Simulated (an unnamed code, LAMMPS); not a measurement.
## Convergence of a linear-scaling basis for aqueous N(CH3)4+ and I-, 4.8 mol of salt per kg of water at 300 K (210 atoms)

Aim: test how closely localised support functions follow the reference on aqueous N(CH3)4+ and I-, 4.8 mol of salt per kg of water at 300 K (210 atoms), and at what cost. A setting counts as converged where the r.m.s. difference of forces stays under 1 % of the r.m.s. force.

Calculated with the unnamed code; Kohn-Sham DFT, PBE+D4, PAW (set soft_2, large core), plane waves.

**1. Starting point**

The cell holds 210 atoms: 16 C, 4 N, 140 H, 46 O and 4 I. Its edges and angles: a = 13.025 Å, b = 13.025 Å, c = 13.025 Å, α = 90.0°, β = 90.0°, γ = 90.0°. 46 H2O, 4 N(CH3)4+, 4 I- placed at random, at 1.23 g/cm³; overlaps pushed apart, then 10 ps at 420 K with Joung-Cheatham ions (J. Phys. Chem. B 112, 9020 (2008)); MMFF94 bonds, angles, torsions, charges and radii (Halgren, J. Comput. Chem. 17, 490 (1996)) in harmonic and 12-6 forms; SPC/E water (Berendsen, Grigera and Straatsma, J. Phys. Chem. 91, 6269 (1987)). Snapshot after 20 ps at 300 K and fixed volume.

Before any run, some limits are plain. The network of contacts between molecules at the start is that of the classical potential that made the cell, and needn't be the one that DFT or experiment would give. The concentration wasn't checked against solubility and may exceed it. The density was typed from a rule of thumb and may lie off the real one at this temperature. Only the Γ point is sampled, in a cell whose shortest periodic width is 13 Å. No spin–orbit coupling is included, so levels derived from the heavy atoms are approximate.

**2. How the cell was made**

A classical potential makes the cell.

This step: classical MD, Joung-Cheatham ions (J. Phys. Chem. B 112, 9020 (2008)); MMFF94 bonds, angles, torsions, charges and radii (Halgren, J. Comput. Chem. 17, 490 (1996)) in harmonic and 12-6 forms; SPC/E water (Berendsen, Grigera and Straatsma, J. Phys. Chem. 91, 6269 (1987)) (LAMMPS 22 Jul 2025 - Update 4).

Contents of in.lmp:

```
# aqueous N(CH3)4+ and I-, 4.8 mol of salt per kg of water
units real
atom_style full
boundary p p p
bond_style harmonic
angle_style harmonic
dihedral_style opls
improper_style harmonic
special_bonds lj 0 0 0.5 coul 0 0 0.75
read_data data.lmp
neigh_modify delay 0 every 1 check yes one 4000
comm_modify cutoff 12.0
timestep 0.5
thermo_style custom step time temp pe press density
thermo_modify norm yes
# push overlapping molecules apart
pair_style soft 2.6
pair_coeff * * 0.0
variable a equal ramp(1,60)
fix ad all adapt 1 pair soft a * * v_a
velocity all create 420 205331 mom yes dist gaussian
fix lim all nve/limit 0.03
fix lan all langevin 420 420 50 205332 zero yes
thermo 1000
run 3000 post no
unfix ad
pair_style lj/cut/coul/long 9.0
pair_modify mix arithmetic tail yes
pair_coeff 1 1 0.0678 3.3680   # C
pair_coeff 2 2 0.0721 3.3270   # N
pair_coeff 3 3 0.0216 2.5400   # H
pair_coeff 4 4 0.1553 3.1660   # O
pair_coeff 5 5 0.0000 1.0000   # H
pair_coeff 6 6 0.0428 5.2011   # I
# [... 19 lines left out ...]
compute msd all msd com yes
thermo 5000
fix md all nvt temp 300 300 100
run 20000 post no
print "== T300: mean square displacement over the hold $(c_msd[4]:%.2f) A^2"
unfix md
uncompute msd
write_dump all custom T300.dump id type xs ys zs modify sort id
```

On the command line:

```console
lmp -in in.lmp -log none -nocite
```

Numbers of over 12 decimals in the logs are rounded to 6 here.

Output:

```text
LAMMPS (22 Jul 2025 - Update 4)
Reading data file ...
  orthogonal box = (0 0 0) to (13.0253 13.0253 13.0253)
  210 atoms
  orthogonal box = (0 0 0) to (13.0253 13.0253 13.0253)
  156 bonds
  166 angles
  144 dihedrals
   Step          Time           Temp          PotEng         Press         Density
         0   0              420            0.21789554     1901.095       1.2269995
      1000   500            425.18769      1.0245422      21509.103      1.2269995
      2000   1000           413.36645      1.0547657      28259.443      1.2269995
      3000   1500           388.20664      1.0267974      26637.97       1.2269995
[... 29 lines left out ...]
   Step          Time           Temp          PotEng         Press         Density
[... 4 lines left out ...]
   Step          Time           Temp          PotEng         Press         Density
[... 2 lines left out ...]
     25000   24000          287.13126     -4.4206677      1121.5726      1.2269995
     30000   29000          317.55551     -4.294923       3097.2856      1.2269995
     35000   34000          304.86334     -4.3384572      1777.9946      1.2269995
     37000   36000          314.62994     -4.3558942     -3681.0564      1.2269995
== T300: mean square displacement over the hold 16.79 A^2
```

The input also reads data.lmp (atoms, bonds and types; not printed here).

**3. Plane-wave single point**

The first run uses the default basis; a harder plane-wave run follows as the reference for the support functions.

Contents of input.yaml:

```yaml
crystal:
  lattice:
    - [13.0253, 0.0, 0.0]
    - [0.0, 13.0253, 0.0]
    - [0.0, 0.0, 13.0253]
  atoms:
    - { symbol: C, position: [0.81471, 0.48596, 0.18896] }
    - { symbol: "N", position: [0.73816, 0.46933, 0.2718] }
    - { symbol: C, position: [0.69585, 0.36035, 0.27295] }
    - { symbol: C, position: [0.65629, 0.54688, 0.2703] }
    - { symbol: C, position: [0.79499, 0.47731, 0.37557] }
    - { symbol: H, position: [0.89029, 0.44744, 0.2087] }
    - { symbol: H, position: [0.83572, 0.56688, 0.18654] }
    - { symbol: H, position: [0.78786, 0.44799, 0.11406] }
    - { symbol: H, position: [0.76362, 0.31147, 0.25864] }
    - { symbol: H, position: [0.66224, 0.34864, 0.3465] }
    - { symbol: H, position: [0.64645, 0.35121, 0.20695] }
    - { symbol: H, position: [0.59821, 0.54236, 0.33598] }
    - { symbol: H, position: [0.67868, 0.62556, 0.2595] }
    - { symbol: H, position: [0.6123, 0.51804, 0.21221] }
    - { symbol: H, position: [0.86399, 0.42723, 0.37058] }
    - { symbol: H, position: [0.81955, 0.5575, 0.38621] }
    - { symbol: H, position: [0.7426, 0.45466, 0.43237] }
    - { symbol: C, position: [0.96502, 0.84912, 0.85988] }
    - { symbol: "N", position: [0.93989, 0.791, 0.76158] }
    - { symbol: C, position: [0.83282, 0.74323, 0.77084] }
    - { symbol: C, position: [0.02279, 0.71304, 0.74718] }
    - { symbol: C, position: [0.94893, 0.8666, 0.67722] }
    - { symbol: H, position: [0.96538, 0.78845, 0.91681] }
    - { symbol: H, position: [0.9051, 0.90333, 0.88656] }
    - { symbol: H, position: [0.04283, 0.87804, 0.85424] }
    - { symbol: H, position: [0.84003, 0.69173, 0.83646] }
    - { symbol: H, position: [0.77608, 0.80312, 0.78994] }
    - { symbol: H, position: [0.82351, 0.701, 0.70462] }
    - { symbol: H, position: [0.01027, 0.66856, 0.67738] }
    - { symbol: H, position: [0.09803, 0.74294, 0.74402] }
    - { symbol: H, position: [0.01627, 0.65534, 0.80986] }
    - { symbol: H, position: [0.95237, 0.82254, 0.60974] }
    [... 172 atom lines left out ...]
    - { symbol: H, position: [0.80462, 0.52529, 0.89599] }
    - { symbol: H, position: [0.92763, 0.53395, 0.9186] }
    - { symbol: I, position: [0.58096, 0.95471, 0.98766] }
    - { symbol: I, position: [0.4092, 0.15315, 0.38044] }
    - { symbol: I, position: [0.45912, 0.3285, 0.96935] }
    - { symbol: I, position: [0.07314, 0.55171, 0.04706] }
kpoints:
  mp_grid: { grid: [1, 1, 1] }
hamiltonian:
  xc: pbe
  dispersion: d4
  pseudopotentials: { kind: paw, core: large }
scf:
  occupations: { method: fixed }
output:
  forces: true
  stress: true
  populations: true
  dos:
    method: { smearing: { sigma: 0.1 } }
    de: 0.1
    projected: { site_lists: { C: [C], H: [H], I: [I], "N": ["N"], O: [O] } }
  eigenvalues: true
  write_density: true
  write_potential: true
  volumetric_format: npy
```

On the command line:

```console
dft run input.yaml --threads 8 --pin off --max-ram 15872MiB --backend cpu --events-out ev --progress --plain --runs-dir out
```

Output:

```text
Engine: dft, x86_64-unknown-linux-gnu
Pseudopotentials: kind: paw
Pseudopotential: C, paw, valence charge 4, recommended cutoff 420 eV (normal), C.paw
Pseudopotential: N, paw, valence charge 5, recommended cutoff 420 eV (normal), N.paw
Pseudopotential: H, paw, valence charge 1, recommended cutoff 420 eV (normal), H.paw
Pseudopotential: O, paw, valence charge 6, recommended cutoff 420 eV (normal), O.paw
Pseudopotential: I, paw, valence charge 7, recommended cutoff 420 eV (normal), I.paw#standard-large-core
[... 5 lines on functional and potentials left out ...]
Crystal: 210 atoms, lattice volume = 2209.852 Å³
Basis set: ecut = 420 eV, 43147 PW (Γ), exchange–correlation on 180×180×180 points (8 copies of the dense FFT grid, shifted against one another)
Bands: 474, of which v1, the nominal top of the filled ones, is band 264 counted from 1 (263 counted from 0)
Symmetry: 1 space group operations
Space group: P1 (ITA 1), of the structure as read, at distance tolerance 1.3e-4 Å
k-points: 1
[... 11 lines on functional and potentials left out ...]
Initial density: superposition of atomic densities (chi_scale 0.1, normalization cell), built separately for each of the 46 bonded fragments (scf.initial_density.interfragment_charge_transfer: auto; true builds it for the cell as a whole; a typed value also counts as a typed key of the start: scf.initial_density.chi_scale says what that changes, if anything)
Initial wavefunctions: pseudopotential atomic-orbital guess
Functional: x = pbe(κ = 0.804, μ = 0.219515), c = pbe(β = 0.066725)
SCF iter   1: F=—  HF=-54650.423848 eV  |F-HF|=—  |Δ(HF+E_count)|=         —  Δρ=1.08e-1  dr2=2.32e2  ethr=3.10e-3  ⟨swp⟩=5.0  Hψ=1649  notcnv=0  defer=205
preconditioner: auto → Resta (q_TF=auto, 2.149 Å⁻¹)  ε∞=2.1  [insulator: Δε(μ)=4.255 eV  Ē_g=15.275 eV  n_scr=364 (ndim 8)  ℏωp=16.3 eV  f_vac=0.109  ε∞_Penn≈2.1]
SCF iter   2: F=—  HF=-54587.263586 eV  |F-HF|=—  |Δ(HF+E_count)|=    6.32e1  Δρ=4.87e-2  dr2=2.48e1  ethr=3.10e-3  ⟨swp⟩=3.0  Hψ=957  notcnv=0  defer=206
SCF iter   3: F=—  HF=-54582.403826 eV  |F-HF|=—  |Δ(HF+E_count)|=    4.86e0  Δρ=1.99e-2  dr2=5.64e0  ethr=3.10e-3  ⟨swp⟩=3.0  Hψ=810  notcnv=0  defer=203
SCF iter   4: F=—  HF=-54581.456081 eV  |F-HF|=—  |Δ(HF+E_count)|=   9.48e-1  Δρ=3.09e-3  dr2=2.25e-1  ethr=1.07e-3  ⟨swp⟩=3.0  Hψ=473  notcnv=0  defer=208
SCF iter   5: F=—  HF=-54581.484496 eV  |F-HF|=—  |Δ(HF+E_count)|=   2.84e-2  Δρ=1.43e-3  dr2=3.55e-2  ethr=4.26e-5  ⟨swp⟩=2.0  Hψ=812  notcnv=0  defer=208
SCF iter   6: F=—  HF=-54581.501675 eV  |F-HF|=—  |Δ(HF+E_count)|=   1.72e-2  Δρ=5.90e-4  dr2=7.36e-3  ethr=6.73e-6  ⟨swp⟩=3.0  Hψ=538  notcnv=0  defer=208
SCF iter   7: F=—  HF=-54581.503762 eV  |F-HF|=—  |Δ(HF+E_count)|=   2.09e-3  Δρ=1.02e-4  dr2=2.92e-4  ethr=1.39e-6  ⟨swp⟩=2.0  Hψ=537  notcnv=0  defer=208
SCF iter   8: F=—  HF=-54581.504057 eV  |F-HF|=—  |Δ(HF+E_count)|=   2.95e-4  Δρ=5.68e-5  dr2=6.02e-5  ethr=5.54e-8  ⟨swp⟩=2.0  Hψ=537  notcnv=0  defer=208
SCF iter   9: F=—  HF=-54581.504467 eV  |F-HF|=—  |Δ(HF+E_count)|=   4.10e-4  Δρ=2.13e-5  dr2=7.95e-6  ethr=1.14e-8  ⟨swp⟩=2.0  Hψ=724  notcnv=0  defer=208
SCF iter  10: F=—  HF=-54581.504472 eV  |F-HF|=—  |Δ(HF+E_count)|=   4.45e-6  Δρ=5.28e-6  dr2=6.09e-7  ethr=1.51e-9  ⟨swp⟩=2.0  Hψ=535  notcnv=0  defer=208
SCF iter  11: F=—  HF=-54581.504472 eV  |F-HF|=—  |Δ(HF+E_count)|=   4.25e-7  Δρ=2.84e-6  dr2=1.50e-7  ethr=1.89e-11  ⟨swp⟩=26.0  Hψ=5577  notcnv=0
SCF iter  12: F=-54581.504472 eV  HF=-54581.504472 eV  |F-HF|=9.90e-9  |Δ(HF+E_count)|=   1.06e-8  Δρ=5.91e-7  dr2=7.58e-9  ethr=1.89e-11  ⟨swp⟩=10.0  Hψ=2394  notcnv=0
SCF 1 converged in 12 iterations: F = -54581.504472 eV  dr2 = 7.58e-9
  greatest PAW one-centre occupation: 0.866 electrons in one spin orbital (limit 2), on the O atom at site 107 (counted from 0), in its partial waves of l = 0
WARN: The input density's exchange-correlation potential varies sharply where the density is thin. Do not read a vacuum level from v_tot or v_xc, or from such a field of the output density. On a cell that repeats whose density bears no net charge and no dipole along the vacuum's axis use v_es (v_loc + v_h of the components); [...]
SCF converged after 12 iterations
Free energy (F): -54581.504472 eV
Harris-Foulkes:  -54581.504472 eV  (|F-HF|=9.90e-9)
Internal energy: -54581.504472 eV  (E = F + TS)
E sigma→0 (E₀):  -54581.504472 eV
Fermi energy:    -1.211155 eV
--- Per-component energies (eV) ---
  E_band       = -4624.943601
  E_kinetic    = 12287.159146
  E_local      = -39772.550917  (includes V_loc(G=0)·N_el)
  E_nonlocal   = 3397.989267
  E_hartree    = 14483.796786
  E_xc         = -7332.405346
  E_vxc        = -7571.517789  (∫ρ·V_xc dr)
  E_paw        = -27508.434874  (= ΣΔE_a)
  E_vpaw       = -1933.555990  (= ΣTr[D̂ρ^β])
  E_aug_tail   = -0.056880  (compensation charges beyond the density's cutoff)
  E_ewald      = -10129.477320
  E_disp       = -7.524334  (pairwise vdW)
  E_smearing   = -0.000000  (= −TS)
  E_closure    = 0.000000  (closes the sum)
  Σ components = -54581.504472   (vs F -54581.504472, Δ=0.00e0)
--- Forces (eV/Å), atoms counted from 1 ---
  atom   1  C      1.04121058    -1.34451892    -1.01790998
  atom   2  N      1.36729188    -0.22981764     2.51426324
  atom   3  C      1.63439682     0.69466145    -1.36966150
  atom   4  C     -1.33544367    -0.20877168     2.02604029
  atom   5  C      1.64431340     0.53565904    -1.78544153
  atom   6  H     -1.16080425     0.07488429    -0.11749506
  atom   7  H     -0.42636986     0.26348294    -0.47915218
  atom   8  H      0.32176974     1.08872978     1.14652959
  atom   9  H     -0.30514446     0.03753498     0.44423612
  atom  10  H     -0.63585365    -0.37160835     0.58680380
  atom  11  H     -0.61277067    -0.02961744    -0.11712903
  atom  12  H      1.51485007    -0.11707907    -0.34659685
  atom  13  H      0.60681838     0.42084235    -0.11616037
  atom  14  H     -1.92338528    -0.14788301    -2.80567672
[...]
atom 209  I      0.36947613    -0.00398912     0.24638629
  atom 210  I     -0.07122970     0.00532822     0.04554552
  max |Σ_I F_I| component: 1.43e-5 eV/Å
--- Stress (GPa, compression-positive) ---
       -2.144130       0.461308      -0.214146
        0.461308      -1.969286      -0.003210
       -0.214146      -0.003210      -1.117846
  P = ⅓ Tr σ = -1.7438 GPa (-17.438 kbar)
--- Band table (eV) ---
  k-point 0: bands = ["-21.5856", "-21.5465", "-21.3549", "-21.1878", [... 458 levels ...], "10.8048", "10.8069", "10.8788", "10.9000", "10.9286", "10.9661", "10.9920", "10.9972", "11.0239", "11.0507", "11.0770", "11.1073"]
--- Löwdin populations: 210 sites ---
  site symbol       q [e]
     0      C      4.3426
     1      N      4.8557
     2      C      4.3420
[...]
209      I      7.5661
  spilling = 0.011764 (of n_electrons = 528.000000)
```

Wall time 25 s (8 threads of Intel Xeon Platinum 8259CL at 2.50GHz (Skylake/Cascade Lake), shared host); peak memory 3.3 GiB; 3 min of CPU time.

The program notes that potentials were chosen by core size and the exchange-correlation potential is rough where the density is thin.

Numbers from this run:

```
free energy                                      : -54581.5045 eV
free energy per atom                             : -259.9119 eV/atom
SCF cycles                                       : 12
pressure                                         : -1.744 GPa
r.m.s. force component                           : 0.6264 eV/Å
longest force                                    : 3.405 eV/Å
Fermi energy                                     : -1.211 eV
gap (highest filled to lowest empty level) : 3.723 eV
spilling of the projection                       : 0.01176
```

The r.m.s. force component of 0.63 eV/Å sets the scale for the differences below.

**4. Plane waves at 750 eV (750 eV)**

A harder cutoff gives the support functions a reference with less basis error.

input.yaml, the sections that differ from step 3:

```yaml
output:
  forces: true
  eigenvalues: true
basis:
  ecutwfc: "750 eV"
# crystal, kpoints, hamiltonian, scf: as in step 3
```

Output:

```text
[...]
Crystal: 210 atoms, lattice volume = 2209.852 Å³
Basis set: ecut = 750 eV, 102831 PW (Γ), exchange–correlation on 240×240×240 points (8 copies of the dense FFT grid, shifted against one another)
Bands: 474, of which v1, the nominal top of the filled ones, is band 264 counted from 1 (263 counted from 0)
Symmetry: 1 space group operations
[...]
k-points: 1
[...]
SCF iter   1: F=—  HF=-54651.473732 eV  |F-HF|=—  |Δ(HF+E_count)|=         —  Δρ=1.08e-1  dr2=2.33e2  ethr=3.10e-3  ⟨swp⟩=5.0  Hψ=1651  notcnv=0  defer=203
[...]
SCF iter   3: F=—  HF=-54583.322083 eV  |F-HF|=—  |Δ(HF+E_count)|=    4.88e0  Δρ=1.99e-2  dr2=5.67e0  ethr=3.10e-3  ⟨swp⟩=2.0  Hψ=622  notcnv=0  defer=36
automatic band count: iteration 3 solves 306 bands in place of 474: the levels show a gap, and the empty bands left out lie too high to hold charge; the band table lists the bands solved (type scf.n_extra_bands for more)
SCF iter   4: F=—  HF=-54582.378433 eV  |F-HF|=—  |Δ(HF+E_count)|=   9.44e-1  Δρ=3.21e-3  dr2=2.37e-1  ethr=1.07e-3  ⟨swp⟩=3.0  Hψ=474  notcnv=0  defer=40
SCF iter   5: F=—  HF=-54582.404331 eV  |F-HF|=—  |Δ(HF+E_count)|=   2.59e-2  Δρ=1.45e-3  dr2=3.61e-2  ethr=4.49e-5  ⟨swp⟩=3.0  Hψ=619  notcnv=0  defer=40
[...]
SCF iter  11: F=—  HF=-54582.424582 eV  |F-HF|=—  |Δ(HF+E_count)|=   4.68e-7  Δρ=2.57e-6  dr2=1.29e-7  ethr=1.89e-11  ⟨swp⟩=18.0  Hψ=1832  notcnv=0
SCF iter  12: F=-54582.424582 eV  HF=-54582.424582 eV  |F-HF|=8.06e-9  |Δ(HF+E_count)|=   1.30e-8  Δρ=5.62e-7  dr2=6.67e-9  ethr=1.89e-11  ⟨swp⟩=5.0  Hψ=1163  notcnv=0
SCF 1 converged in 12 iterations: F = -54582.424582 eV  dr2 = 6.67e-9
[...]
SCF converged after 12 iterations
Free energy (F): -54582.424582 eV
[...]
Internal energy: -54582.424582 eV  (E = F + TS)
E sigma→0 (E₀):  -54582.424582 eV
Fermi energy:    -1.211505 eV
[...]
Σ components = -54582.424582   (vs F -54582.424582, Δ=0.00e0)
--- Forces (eV/Å), atoms counted from 1 ---
  atom   1  C      1.04861217    -1.34325567    -1.02268869
  atom   2  N      1.36470968    -0.22800534     2.51247902
  atom   3  C      1.63174692     0.68691764    -1.37007981
  atom   4  C     -1.34357916    -0.20423531     2.02350961
[...]
atom 210  I     -0.07122452     0.00563589     0.04543524
  max |Σ_I F_I| component: 1.22e-5 eV/Å
--- Band table (eV) ---
[...]
```

Run time: 32 s. Hardware: 8 threads; peak memory 6.6 GiB; 3.8 min of CPU time.

Forces differ from the reference by 8.9 meV/Å r.m.s., 1.4 % of their size, over a tolerance of 1 %; the energy by -4.4 meV/atom. This is the tighter run, so the reference isn't converged in this setting (nor is this run shown to be).

(Part 1 of 4 ends here.)

[Logs are printed without paths, hosts, clocks, repeated set-up lines and the standing remarks that a program may print on its own settings, such as how far it seeks lower states.]

[Hosts, paths, dates, database ids (printed as entryN), source tags and the programs' standing remarks are cut or masked in the printed files.]

[The MMFF94 radii named for the starting cell were scaled by 0.96; in molecules described by MMFF94, hydrogen bound to N, O or S took a small fixed 12-6 site in their place.]
